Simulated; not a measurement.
An input for the program (GeSe (Pnma)):

```yaml
crystal:
  lattice:
    - [10.79, 0.0, 0.0]
    - [0.0, 3.82, 0.0]
    - [0.0, 0.0, 4.38]
  atoms:
    - { symbol: Ge, position: [0.121, 0.75, 0.894] }
    - { symbol: Ge, position: [0.621, 0.75, 0.606] }
    - { symbol: Ge, position: [0.379, 0.25, 0.394] }
    - { symbol: Ge, position: [0.879, 0.25, 0.106] }
    - { symbol: Se, position: [0.852, 0.75, 0.497] }
    - { symbol: Se, position: [0.352, 0.75, 0.003] }
    - { symbol: Se, position: [0.648, 0.25, 0.997] }
    - { symbol: Se, position: [0.148, 0.25, 0.503] }
kpoints:
  mp_grid: { grid: [2, 4, 4] }
hamiltonian:
  xc: pbe
scf:
  occupations: { method: fixed }
gw:
  n_empty_bands: 498
  ecut_chi: 114
  qp_bands: [v2, c2]
  qp_kpoints: band_edges
  screening: { model: contour_deformation }
```

The database entry behind the starting cell differs from later determinations by our own check (about 0.3 % short), so it need not match the best structure at ambient conditions.

```sh
dft run input.yaml --threads 3 --pin off --max-ram 92160MiB --backend cuda --events-out ev --progress --plain --runs-dir out --devices 1 --max-vram 13GiB
```

**Question.** Estimate wall time and host memory on 1 × NVIDIA H100 80GB HBM3 (shared by 6 runs) with 3 threads of AMD EPYC 7R13 (Zen 3), shared host.

It took 36 s; on shared hardware allow 18 s to 72 s. Peak host memory was 2.5 GiB. The sizes that set the cost: 3547 plane waves a state, 18 irreducible k points, 558 bands summed, 507 plane waves in the screening and 6 SCF cycles.

The screening grows as filled bands × empty bands × pairs of k points, times the square of the screening basis for the matrix.

[Paths, hosts, dates, memory and timing lines, banners, echoed tables and standing remarks are left out of the program output.]

[Logs are printed without paths, hosts, clocks, repeated set-up lines and the standing remarks that a program may print on its own settings, such as how far it seeks lower states.]

[Runs of the session that timed out or met a known fault of the program may be left out.]

[Cells called generated may have been cut or substituted from an entry of the Crystallography Open Database or the Materials Project.]

[Hosts, paths, dates, database ids (printed as entryN), source tags and the programs' standing remarks are cut or masked in the printed files.]
